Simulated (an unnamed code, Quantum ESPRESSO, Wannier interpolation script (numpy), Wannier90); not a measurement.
# CaCd: Hall conductivities by two programs, part 2 of 2

Aim: run one cell of CaCd through two programs and see how far the Hall conductivities agree.

unnamed code, and Quantum ESPRESSO with Wannier90; PBE, plane waves, spinors with spin–orbit coupling; Wannier interpolation.

So far. Step 4 (Berry-phase sums): On the meshes from coarse to fine the spin Hall component z:xy at 100 K reads 110, 125 and 117 (hbar/e) S/cm. The last step changes it by about 7 %. Step 5 (Self-consistent run, Quantum ESPRESSO): The run, held to time reversal, converged; its Fermi energy lies at 9.58 eV on this program's zero.

## Step 9: Interpolation on dense meshes

Level of this step: Wannier interpolation of PBE plane-wave DFT on spinors with spin-orbit coupling, PseudoDojo norm-conserving fully relativistic potentials; rigid bands, intrinsic parts (Wannier interpolation script (numpy)).

The same sums are made on Wannier90's model.

A script takes Wannier90's subspace and gauge as they are, with no iterations of its own, and reads the exact spin matrices. Pairs of states closer than 0.02 eV are damped in the spin and orbital sums (the key broadening serves the optics alone). Meshes are rounded to multiples of the Wannier mesh, and the results are averaged over the point group, which imposes its zeros and equalities. 

File berry.in:

```
seed = w
model = wannier90
reduce_mesh = true
fermi_energy = 9.58128
temperature = 100
threads = 4
electrons = 14
meshes = 24 24 24  56 56 56  84 84 84
outer_window = 0.43 37.52
frozen_window = 0.43 12.58
broadening = 0.1
```

On the command line:

```bash
$ python berry.py berry.in
```

The log of the run:

```text
Wannier interpolation of Berry-phase quantities

 bands 74, functions 36, k-points 64 (4 4 4), neighbours 6
 states in the outer window: 64 to 72; frozen: 16 to 22
 subspace: Omega_I = 35.1296 A^2 [...]; least singular value of the projections 1.41e-01; [...]; share on the trial orbitals 0.9690
 total spread 60.9923 A^2
   n      centre (A)                     spread (A^2)
   1    0.0000    0.0000    0.0000     2.8358
   2    0.0000    0.0000    0.0000     2.8358
   3    0.0000    0.0000    0.0000     2.9764
   4    0.0000    0.0000    0.0000     2.9764
   5    0.0000    0.0000    0.0000     2.9764
   6    0.0000    0.0000    0.0000     2.9764
[...]
sums are averaged over 96 operations of the point group (48 with time reversal)
 Fermi level of the model for 14 electrons at 100 K: 9.5560 eV (-25 meV from the typed one)
 model ready after 4 s

 anomalous Hall conductivity at the Fermi level (S/cm)
   mesh            T = 0: yz          zx          xy    |  T: yz          zx          xy       seconds   points summed
   24   24   24          0.0         0.0         0.0  |         0.0         0.0         0.0       8.8     13824
   56   56   56          0.0         0.0         0.0  |         0.0         0.0         0.0       4.7      7680
   84   84   84          0.0         0.0         0.0  |         0.0         0.0         0.0      11.1     18304
 mesh 24 24 24: spin Hall z:xy x:yz y:zx     104.0     104.0     104.0; orbital     890.7     890.7     890.7; Nernst   0.000   0.000   0.000
 mesh 56 56 56: spin Hall z:xy x:yz y:zx     115.8     115.8     115.8; orbital     880.8     880.8     880.8; Nernst   0.000   0.000   0.000
 mesh 84 84 84: spin Hall z:xy x:yz y:zx     108.4     108.4     108.4; orbital     884.1     884.1     884.1; Nernst   0.000   0.000   0.000
 largest part removed by the averaging on the shifted mesh 24 24 24 (noise of model and mesh): ahc 0, shc 10, ohc 124

 at the Fermi level, T = 100 K: states below 14.001, density of states 1.300 /eV a cell
[...]
plasma energies xx yy zz (eV):    6.052    6.052    6.052
[...]
spin Hall conductivity ((hbar/e) S/cm); rows current, columns field
   x         0.0        0.0        0.0
             0.0        0.0      108.4
             0.0     -108.4        0.0
   y         0.0        0.0     -108.4
             0.0        0.0        0.0
           108.4        0.0        0.0
   z         0.0      108.4        0.0
          -108.4        0.0        0.0
             0.0        0.0        0.0
 orbital (atom-centred) Hall conductivity ((hbar/e) S/cm); rows current, columns field
   x         0.0        0.0        0.0
             0.0        0.0      884.1
             0.0     -884.1        0.0
   y         0.0        0.0     -884.1
             0.0        0.0        0.0
           884.1        0.0        0.0
   z         0.0      884.1        0.0
          -884.1        0.0        0.0
             0.0        0.0        0.0
[...]
done after 28 s
```

It took 29 s on 4 threads of Arm Neoverse V2, shared host; peak memory 0.36 GiB; 1.8 min of CPU time.

Counting electrons on the dense mesh moves the Fermi energy by -25 meV from the typed one; the mesh and smearing of the self-consistent run and the miss of the model all enter. All sums of the script use the moved value.

The model follows the run's bands within 1.5 eV of the Fermi energy to 29 meV r.m.s. and 85 meV at worst, inside the 50 and 400 meV that were set as limits.

On the meshes from coarse to fine the spin Hall component z:xy at 100 K reads 104, 116 and 108 (hbar/e) S/cm. The last step changes it by about 7 %.

## Step 10: The two chains compared

Potentials: PAW in the unnamed code, norm-conserving in Quantum ESPRESSO. Cutoffs 420 and 1183.7 eV, self-consistent meshes 6×6×6 and 6×6×6, smearing 0.05 and 0.05 eV.

```
                                              quantity  unnamed  Quantum ESPRESSO
                spin Hall conductivity ((hbar/e) S/cm)      117               108
miss along the path near the Fermi energy, r.m.s. (eV)  0.02659            0.0288
```

The runs together, line z:xy. Table of spin Hall conductivity, z:xy by shift of the Fermi energy, zero at the neutral filling; values in (hbar/e) S/cm:

```
shift of the Fermi energy (eV)  unnamed  Quantum ESPRESSO
                         -1.50    11.2              11.2
                         -1.40    12.1              12.1
                         -1.35    12.6              12.6
                         -1.25    13.9              13.8
                         -1.20    14.7              14.6
                         -1.10    16.7              16.5
                         -1.00    19.5              19.3
                         -0.95    21.6              21.2
                         -0.85    27.5                27
                         -0.75    38.3              37.5
                         -0.70    44.7                44
                         -0.60    37.1              35.1
                         -0.55    50.2              39.4
                         -0.45    -170              -149
                         -0.35    -213              -199
                         -0.30   -58.6             -53.1
                         -0.20    77.5              71.6
                         -0.10     109               100
                         -0.05     115               106
                          0.00     117               108
                          0.05     118               111
                          0.10     119               114
                          0.20     116               112
                          0.30     114               114
                          0.35     112               113
                          0.45     108               112
                          0.55     102               104
                          0.60    92.7              97.2
                          0.70    78.3              82.5
                          0.75    49.3              50.9
                          0.85    19.2              22.6
                          0.95    -7.6              -5.6
                          1.00   -16.7             -14.7
                          1.10   -34.9             -35.1
                          1.20   -45.7             -44.2
                          1.25     -51             -50.6
                          1.35     -59             -57.5
                          1.40   -58.9             -58.8
                          1.50   -49.1             -50.1
```

## Step 11: Size in conductance quanta

The volume an atom is 27.64 Å³, and its cube root, d = 3.02 Å, serves as a length scale. One conductance quantum over that length gives (e²/h)/d = 3.874×10⁻⁵ S / 3.02×10⁻⁸ cm = 1283 S/cm. The computed 108 (ħ/e) × S/cm is 0.08 of that. For a sample with a resistivity of 50 μΩ cm (σ = 2×10⁴ S/cm, a value assumed for the example) the spin Hall angle, θ = (2e/ħ) σ_s/σ, would be 2 × 108/20000 = 1.1 %; authors who leave out the factor 2 quote half of that.

## Step 12: Outcome

| Property | Result |
| --- | --- |
| spin Hall conductivity, the unnamed code | 117 (hbar/e) S/cm |
| spin Hall conductivity, Quantum ESPRESSO | 108 (hbar/e) S/cm |

The spin Hall conductivities, 117 and 108, differ by 7.7 % of the larger, about the size of the last mesh step (7.9). Over the scan the two curves (z:xy) lie furthest apart at a shift of -0.40 eV (-223 against -202), which is 9.5 % of the larger curve's peak. Both models are summed by one script on like meshes, so this tests the states and the Wannier functions, not the sum. The spin operators differ too: projected for the unnamed code, exact for Quantum ESPRESSO. postw90, at 0 K, on coarse meshes and at the typed Fermi energy (+25 meV from the one used above), gives a spin Hall component z:xy of 107 on 20×20×20; sums at 0 K on such meshes scatter, so these are rough checks. The orbital Hall values in the logs, 924 and 884, rest on different operators (the key l_leaves_out is set in one alone) and can't be compared. Only the intrinsic part is computed; wherever there are carriers, scattering adds side-jump and skew parts of either sign. The cell comes from a database of computed structures and need not be a phase that has been made.

[Logs and program files are shortened in this print: banners, set-up blocks, solver, clock and traceback lines can be left out without a mark of their own.]

[Logs are printed without paths, hosts, clocks, repeated set-up lines and the standing remarks that a program may print on its own settings, such as how far it seeks lower states.]

[Hosts, paths, dates, database ids (printed as entryN), source tags and the programs' standing remarks are cut or masked in the printed files.]

[Where a cell is said to come from a database of computed structures, the database is the Materials Project.]

[Lattice constants of own cells that a recipe calls measured were typed without a cited source.]

[This study's Quantum ESPRESSO runs used version 7.5.]
